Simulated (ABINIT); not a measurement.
# Cs2SnBr6 (Fm-3m): changed settings of a GW run in ABINIT

What do changed inputs do to GW on Cs2SnBr6 (Fm-3m)?

Main program and level: ABINIT 10.8.3; LDA and many-body steps on it, plane waves.

### 1. Set-up

The structure is cubic, space group Fm-3m (No. 225). The conventional cell has a = 10.986 Å, b = 10.986 Å, c = 10.986 Å, α = 90.00°, β = 90.00°, γ = 90.00°. Nearest to Cs lie 12 Br at 3.89 Å. Sn has 6 Br at 2.63 Å nearest. Nearest to Br lie 1 Sn at 2.63 Å and 4 Cs at 3.89 Å. Farther neighbours and most contacts between anions are not listed.

The cell and positions are those that the Materials Project relaxed with its own functionals (PBE, PBE+U or r2SCAN), kept fixed. Spin-orbit coupling is left out unless a step names it.

### 2. Screening, 2×2×2 mesh, 287 bands, screening to 122.5 eV

This step: ABINIT 10.8.3; RPA screening on LDA, plane waves, norm-conserving pseudopotentials.

The RPA dielectric matrix is built and inverted for each q.

run.abi

```
acell 3*1.0 Angstrom
rprim 
  0.000000000000 5.493141607300 5.493141607300
  5.493141607300 0.000000000000 5.493141607300
  5.493141607300 5.493141607300 0.000000000000
ntypat 3
znucl 55 50 35
natom 9
typat 1 1 2 3 3 3 3 3 3
xred 
  0.750000000000 0.750000000000 0.750000000000
  0.250000000000 0.250000000000 0.250000000000
  0.000000000000 0.000000000000 0.000000000000
  0.239351610000 0.239351610000 0.760648390000
  0.760648390000 0.760648390000 0.239351610000
  0.760648390000 0.239351610000 0.239351610000
  0.239351610000 0.760648390000 0.239351610000
  0.239351610000 0.760648390000 0.760648390000
  0.760648390000 0.239351610000 0.760648390000
pp_dirpath "pseudos"
pseudos "Cs.upf, Sn.upf, Br.upf"
ecut 32
ngkpt 2 2 2
nshiftk 1
shiftk 0 0 0
kptopt 1
chksymbreak 0
istwfk *1
occopt 1
irdwfk 1
optdriver 3
nband 287
ecuteps 4.5
inclvkb 2
awtr 1
symchi 1
indata_prefix "in"
outdata_prefix "out"
tmpdata_prefix "tmp"
```

On the command line:

```console
OMP_NUM_THREADS=1 mpirun -n 8 abinit run.abi > log
```

Output:

```text
.Version 10.8.3 of ABINIT. v10.8.2 released Aug 2026.

 Symmetries : space group Fm -3 m (#225); Bravais cF (face-center cubic)
[... echo of the input left out ...]
== DATASET  1 ==================================================================
-   mpi_nproc: 8, omp_nthreads: 1 (-1 if OMP is not activated)

--- !DatasetInfo
iteration_state: {dtset: 1, }
dimensions: {natom: 9, nkpt: 3, mband: 287, nsppol: 1, nspinor: 1, nspden: 1, mpw: 19342, }
cutoff_energies: {ecut:  32.0, pawecutdg:  -1.0, }
electrons: {nelect:   7.40000000E+01, charge:   0.00000000E+00, occopt:   1.00000000E+00, tsmear:   1.00000000E-02, }

 SCREENING: Calculation of the susceptibility and dielectric matrices

 Based on a program developped by R.W. Godby, V. Olevano, G. Onida, and L. Reining.
 Incorporated in ABINIT by V. Olevano, G.-M. Rignanese, and M. Torrent.
.Using double precision arithmetic ; gwpc =  8

[... cell and pseudopotentials left out ...]
--------------------------------------------------------------------------------

 ==== K-mesh for the wavefunctions ====
 Number of points in the irreducible wedge :     3
[... list of points left out ...]
 Together with 48 symmetry operations and time-reversal symmetry
 yields     8 points in the full Brillouin Zone.

 ==== Q-mesh for the screening function ====
 Number of points in the irreducible wedge :     3
[... list of points left out ...]
 Together with 48 symmetry operations and time-reversal symmetry
 yields     8 points in the full Brillouin Zone.

 setmesh: FFT mesh size selected  =    54x   54x   54
          total number of points  =       157464

 vcoul_init : cutoff-mode = AUXILIARY_FUNCTION
 q-points for optical limit:   1
     1)      0.000010    0.000020    0.000030

- screening: taking advantage of time-reversal symmetry
- Maximum band index for partially occupied states nbvw = 37
- Remaining bands to be divided among processors   nbcw = 250
- Number of bands treated by each node ~31

 Number of electrons calculated from density =   74.0000; Expected =   74.0000
 average of density, n =  0.033078
 r_s =    1.9325
 omega_plasma =   17.5439 [eV]

 calculating chi0 at frequencies [eV] :
  1    0.000000E+00    0.000000E+00
  2    0.000000E+00    1.754393E+01

--------------------------------------------------------------------------------
  q-point number  1        q = ( 0.000000, 0.000000, 0.000000) [r.l.u.]
--------------------------------------------------------------------------------
[... chi0 elements left out ...]
 For q-point:  0.000010 0.000020 0.000030
  dielectric constant =   3.9187
  dielectric constant without local fields =   4.8896

  Average fulfillment of the sum rule on Im[epsilon] for q-point    1 :     76.66  [%]
[... wings left out ...]
  q-point number  2        q = ( 0.500000, 0.000000, 0.000000) [r.l.u.]
--------------------------------------------------------------------------------
[... chi0 elements left out ...]
  Average fulfillment of the sum rule on Im[epsilon] for q-point    2 :     81.66  [%]

 [... 1 further q-points ...]
```

The job ended after 1.7 min (8 MPI ranks of AMD EPYC 9R45, shared host; peak memory 8.5 GiB).

This step gave:

```
ε∞ with local fields, on this mesh, along the program's q direction : 3.919
the same without local fields                                       : 4.890
plasma frequency                                                    : 17.54 eV
plane waves in the screening matrix                                 : 965
```

Local fields lower ε∞ by 20 %. On a Γ-centred mesh this coarse the value itself is usually too large, while a short band sum pulls it down.

### 3. Base

The self-energy is evaluated for the states that the input lists, and the levels follow from it, in one-shot runs by the linearised quasiparticle equation.

This step: G0W0 on LDA, plane waves, norm-conserving pseudopotentials.

run.abi: that of step 2 with these lines changed.

```diff
@@ -30,8 +30,15 @@
 irdwfk 1
-optdriver 3
+optdriver 4
 nband 287
+gwcalctyp 0
+ecutsigx 32
+symsigma 1
+nkptgw 1
+kptgw 
+  0.0000000000 0.0000000000 0.0000000000
+bdgw 
+  35 39
 ecuteps 4.5
-inclvkb 2
-awtr 1
-symchi 1
+irdscr 1
+ppmodel 1
 indata_prefix "in"
```

Output:

```text
.Version 10.8.3 of ABINIT. v10.8.2 released Aug 2026.

 Symmetries : space group Fm -3 m (#225); Bravais cF (face-center cubic)
[... echo of the input left out ...]
== DATASET  1 ==================================================================
-   mpi_nproc: 8, omp_nthreads: 1 (-1 if OMP is not activated)

--- !DatasetInfo
iteration_state: {dtset: 1, }
dimensions: {natom: 9, nkpt: 3, mband: 287, nsppol: 1, nspinor: 1, nspden: 1, mpw: 19342, }
cutoff_energies: {ecut:  32.0, pawecutdg:  -1.0, }
electrons: {nelect:   7.40000000E+01, charge:   0.00000000E+00, occopt:   1.00000000E+00, tsmear:   1.00000000E-02, }

 SIGMA: Calculation of the GW corrections

 Based on a program developped by R.W. Godby, V. Olevano, G. Onida, and L. Reining.
 Incorporated in ABINIT by V. Olevano, G.-M. Rignanese, and M. Torrent.
.Using double precision arithmetic ; gwpc =  8

[... cell and pseudopotentials left out ...]
--------------------------------------------------------------------------------

 ==== K-mesh for the wavefunctions ====
 Number of points in the irreducible wedge :     3
[... list of points left out ...]
 Together with 48 symmetry operations and time-reversal symmetry
 yields     8 points in the full Brillouin Zone.

 ==== Q-mesh for screening function ====
 Number of points in the irreducible wedge :     3
[... list of points left out ...]
 Together with 48 symmetry operations and time-reversal symmetry
 yields     8 points in the full Brillouin Zone.

 vcoul_init : cutoff-mode = AUXILIARY_FUNCTION
 q-points for optical limit:   1
     1)      0.000010    0.000020    0.000030
 setmesh: FFT mesh size selected  =    75x   75x   75
          total number of points  =       421875

 Number of electrons calculated from density =   74.0000; Expected =   74.0000
 average of density, n =  0.033078
 r_s =    1.9325
 omega_plasma =   17.5439 [eV]

 === KS Band Gaps ===
  >>>> For spin  1
   Minimum direct gap =   1.2229 [eV], located at k-point      :   0.0000  0.0000  0.0000
   Fundamental gap    =   1.2229 [eV], Top of valence bands at :   0.0000  0.0000  0.0000
                                       Bottom of conduction at :   0.0000  0.0000  0.0000
 SIGMA fundamental parameters:
 PLASMON POLE MODEL  1
 number of plane-waves for SigmaX                19339
 number of plane-waves for SigmaC and W            965
 number of plane-waves for wavefunctions         19339
 number of bands                                   287
 number of independent spin polarizations            1
 number of spinorial components                      1
 number of k-points in IBZ                           3
 number of q-points in IBZ                           3
 number of symmetry operations                      48
 number of k-points in BZ                            8
 number of q-points in BZ                            8
 number of frequencies for dSigma/dE                 9
 frequency step for dSigma/dE [eV]                0.25
 number of omega for Sigma on real axis              0
 max omega for Sigma on real axis  [eV]           0.00
 zcut for avoiding poles [eV]                     0.10

 EPSILON^-1 parameters (SCR file):
 dimension of the eps^-1 matrix on file            965
 dimension of the eps^-1 matrix used               965
 number of plane-waves for wavefunctions         19339
 number of bands                                   287
 number of q-points in IBZ                           3
 number of frequencies                               2
 number of real frequencies                          1
 number of imag frequencies                          1

 matrix elements of self-energy operator (all in [eV])

 Perturbative Calculation

--- !SelfEnergy_ee
iteration_state: {dtset: 1, }
kpoint     : [   0.000,    0.000,    0.000, ]
spin       : 1
KS_gap     :    1.223
QP_gap     :    3.112
Delta_QP_KS:    1.890
data: !SigmaeeData |
     Band     E0 <VxcDFT>   SigX SigC(E0)      Z dSigC/dE  Sig(E)    E-E0       E
       35   0.605 -12.957 -16.421   2.481   0.800  -0.251 -13.743  -0.786  -0.182
       36   0.605 -12.957 -16.421   2.481   0.800  -0.251 -13.743  -0.786  -0.182
       37   0.605 -12.957 -16.421   2.481   0.800  -0.251 -13.743  -0.786  -0.182
       38   1.827 -11.829  -8.579  -1.897   0.816  -0.226 -10.726   1.103   2.931
       39   5.288  -7.462  -3.155  -3.044   0.851  -0.175  -6.387   1.075   6.362

== END DATASET(S) ==============================================================
================================================================================

 -outvars: echo values of variables after computation  --------
           etotal      0.0000000000E+00
            nband         287
             nkpt           3
          spgroup         225
 [... the other variables as echoed above ...]

 Calculation completed.
```

Elapsed: 21 s, on 8 MPI ranks; peak memory 5.9 GiB; 2.8 min of CPU time.

This step gave:

```yaml
g0w0_gap_on_the_points_computed: 3.113 eV
starting_gap_on_the_mesh: 1.223 eV
k_of_the_valence_top: 0, 0, 0
k_of_the_conduction_bottom: 0, 0, 0
z_at_the_valence_top: 0.8
z_at_the_conduction_bottom: 0.816
least_direct_g0w0_gap_on_the_computed_points: 3.113 eV
```

The gap on the mesh goes from 1.22 eV to 3.11 eV, a correction of +1.89 eV.

### 4. Coulomb singularity

run.abi: that of step 3 with these lines changed.

```diff
@@ -43,2 +43,3 @@
 ppmodel 1
+gw_icutcoul 3
 indata_prefix "in"
```

Output:

```text
.Version 10.8.3 of ABINIT. v10.8.2 released Aug 2026.

 Symmetries : space group Fm -3 m (#225); Bravais cF (face-center cubic)
[... echo of the input left out ...]
== DATASET  1 ==================================================================
-   mpi_nproc: 8, omp_nthreads: 1 (-1 if OMP is not activated)

--- !DatasetInfo
iteration_state: {dtset: 1, }
dimensions: {natom: 9, nkpt: 3, mband: 287, nsppol: 1, nspinor: 1, nspden: 1, mpw: 19342, }
cutoff_energies: {ecut:  32.0, pawecutdg:  -1.0, }
electrons: {nelect:   7.40000000E+01, charge:   0.00000000E+00, occopt:   1.00000000E+00, tsmear:   1.00000000E-02, }

 SIGMA: Calculation of the GW corrections

 Based on a program developped by R.W. Godby, V. Olevano, G. Onida, and L. Reining.
 Incorporated in ABINIT by V. Olevano, G.-M. Rignanese, and M. Torrent.
.Using double precision arithmetic ; gwpc =  8

[... cell and pseudopotentials left out ...]
--------------------------------------------------------------------------------

 ==== K-mesh for the wavefunctions ====
 Number of points in the irreducible wedge :     3
[... list of points left out ...]
 Together with 48 symmetry operations and time-reversal symmetry
 yields     8 points in the full Brillouin Zone.

 ==== Q-mesh for screening function ====
 Number of points in the irreducible wedge :     3
[... list of points left out ...]
 Together with 48 symmetry operations and time-reversal symmetry
 yields     8 points in the full Brillouin Zone.

 vcoul_init : cutoff-mode = CRYSTAL
 q-points for optical limit:   1
     1)      0.000010    0.000020    0.000030
 setmesh: FFT mesh size selected  =    75x   75x   75
          total number of points  =       421875

 Number of electrons calculated from density =   74.0000; Expected =   74.0000
[...]
number of q-points in IBZ                           3
 number of symmetry operations                      48
 number of k-points in BZ                            8
 number of q-points in BZ                            8
 number of frequencies for dSigma/dE                 9
 frequency step for dSigma/dE [eV]                0.25
 number of omega for Sigma on real axis              0
 max omega for Sigma on real axis  [eV]           0.00
 zcut for avoiding poles [eV]                     0.10

 EPSILON^-1 parameters (SCR file):
 dimension of the eps^-1 matrix on file            965
 dimension of the eps^-1 matrix used               965
 number of plane-waves for wavefunctions         19339
 number of bands                                   287
 number of q-points in IBZ                           3
 number of frequencies                               2
 number of real frequencies                          1
 number of imag frequencies                          1

 matrix elements of self-energy operator (all in [eV])

 Perturbative Calculation

--- !SelfEnergy_ee
iteration_state: {dtset: 1, }
kpoint     : [   0.000,    0.000,    0.000, ]
spin       : 1
KS_gap     :    1.223
QP_gap     :    3.103
Delta_QP_KS:    1.881
data: !SigmaeeData |
     Band     E0 <VxcDFT>   SigX SigC(E0)      Z dSigC/dE  Sig(E)    E-E0       E
       35   0.605 -12.957 -16.365   2.460   0.800  -0.249 -13.716  -0.759  -0.155
       36   0.605 -12.957 -16.365   2.460   0.800  -0.249 -13.716  -0.759  -0.155
       37   0.605 -12.957 -16.365   2.460   0.800  -0.249 -13.716  -0.759  -0.155
       38   1.827 -11.829  -8.579  -1.876   0.816  -0.225 -10.708   1.121   2.949
       39   5.288  -7.462  -3.155  -3.023   0.852  -0.174  -6.369   1.093   6.381

== END DATASET(S) ==============================================================
================================================================================

 -outvars: echo values of variables after computation  --------
           etotal      0.0000000000E+00
            nband         287
             nkpt           3
          spgroup         225
 [... the other variables as echoed above ...]

 Calculation completed.
```

Run time: 21 s. Hardware: 8 MPI ranks; peak memory 5.5 GiB.

This step gave:

| Quantity | Value |
| --- | --- |
| G0W0 gap on the points computed | 3.104 eV |
| starting gap on the mesh | 1.223 eV |
| k of the valence top | 0, 0, 0 |
| k of the conduction bottom | 0, 0, 0 |
| Z at the valence top | 0.8 |
| Z at the conduction bottom | 0.816 |
| least direct G0W0 gap on the computed points | 3.104 eV |

Against G0W0 in ABINIT (2×2×2 mesh, 287 bands, screening to 122.5 eV, Godby-Needs plasmon pole), the gap moves by −0.009 eV.

### 5. The runs together

Times are wall times on 8 MPI ranks of AMD EPYC 9R45, shared host, good to a factor of about two. A run's time includes the screening step that it read.

```csv
run,mesh,bands,screening cutoff (eV),DFT gap (eV),gap on the mesh (eV),direct (eV),ε∞ used,time
base,2×2×2,287,122.5,1.223,3.113,3.113,3.92,2.1 min
Coulomb singularity,2×2×2,287,122.5,1.223,3.104,3.104,3.92,2.1 min
```

### 6. Summary of results

| Item | Value |
| --- | --- |
| base | 3.113 eV |
| Coulomb singularity | 3.104 eV |
| known limits | not at the basis limit; exchange with frozen shells missing; no spin-orbit coupling; coarse k mesh |

Coulomb singularity: −0.009 eV against base (keys changed: gw_icutcoul). Bands and cutoff are finite, so the gap is not at the basis limit. The miss can reach some tenths of an eV and take either sign; the mesh is an error of its own. In the G0W0 runs levels were corrected at 1 k point alone, so a gap called «on the mesh» is the least over those, and an edge elsewhere would be missed. The 2×2×2 mesh is coarse for this cell, which bears on the long-range parts of exchange and screening. The norm-conserving file of at least one element keeps a d shell over frozen s and p shells of the same row. Exchange with those shells is missing from the self-energy, an error of 0.3 to 0.9 eV in cases checked, whose sign depends on which edge lies on those atoms. The many-body steps are scalar-relativistic: spin-orbit coupling is not in them.

[Paths, hosts, dates, memory and timing lines, banners, echoed tables and standing remarks are left out of the program output.]

[Logs are printed without paths, hosts, clocks, repeated set-up lines and the standing remarks that a program may print on its own settings, such as how far it seeks lower states.]

[Runs of the session that timed out or met a known fault of the program may be left out.]

[Hosts, paths, dates, database ids (printed as entryN), source tags and the programs' standing remarks are cut or masked in the printed files.]

[G0W0 gaps are taken among the corrected bands and points alone; a level outside them can change the order at an edge.]

[Where the unnamed code stands beside ABINIT at settings called matched, ABINIT's density can come from a denser mesh and the files from another edition; pairs whose starting gaps differed by over 0.03 eV were left out, so agreement reads better than it is.]
